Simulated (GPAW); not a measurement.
Planning a run of GPAW 26.7.0 on AlN (P6_3mc). The input:

```python
import json
import numpy as np
from gpaw.mpi import world
from gpaw import GPAW

calc = GPAW('gs.gpw').fixed_density(kpts={'size': (6, 6, 4), 'gamma': True},
    parallel={'domain': 1, 'band': 1},
    txt='nscf.txt')
calc.diagonalize_full_hamiltonian(nbands=184)
calc.write('full.gpw', mode='all')
res = {}
kpts = calc.get_ibz_k_points()
res['kpts'] = kpts
res['eigenvalues'] = [calc.get_eigenvalues(kpt=k) for k in range(len(kpts))]
res['n_electrons'] = calc.get_number_of_electrons()

if world.rank == 0:
    with open('result.json', 'w') as f:
        json.dump(res, f, default=lambda x: x.tolist())
```

The database entry behind the starting cell differs from later determinations by our own check (inner coordinate u about 0.002 short), so it need not match the best structure at ambient conditions.

```sh
mpirun -n 4 gpaw python run.py
```

The stored states that it reads are on a 6×6×4 mesh. It takes space group P6_3mc (No. 186, hexagonal). Conventional cell: a = 3.113 Å, b = 3.113 Å, c = 4.981 Å, α = 90.00°, β = 90.00°, γ = 120.00°. Al has 4 N at 1.89 Å nearest. Nearest to N lie 4 Al at 1.89 Å. Farther neighbours and most contacts between anions are not listed.

**Question.** Estimate wall time and host memory on 4 MPI ranks of Arm Neoverse V1, shared host.

It took 24 s; on shared hardware allow 12 s to 48 s. Peak host memory was 1.5 GiB.

[Paths, hosts, dates, memory and timing lines, banners, echoed tables and standing remarks are left out of the program output.]

[Logs are printed without paths, hosts, clocks, repeated set-up lines and the standing remarks that a program may print on its own settings, such as how far it seeks lower states.]

[Runs of the session that timed out or met a known fault of the program may be left out.]

[Hosts, paths, dates, database ids (printed as entryN), source tags and the programs' standing remarks are cut or masked in the printed files.]
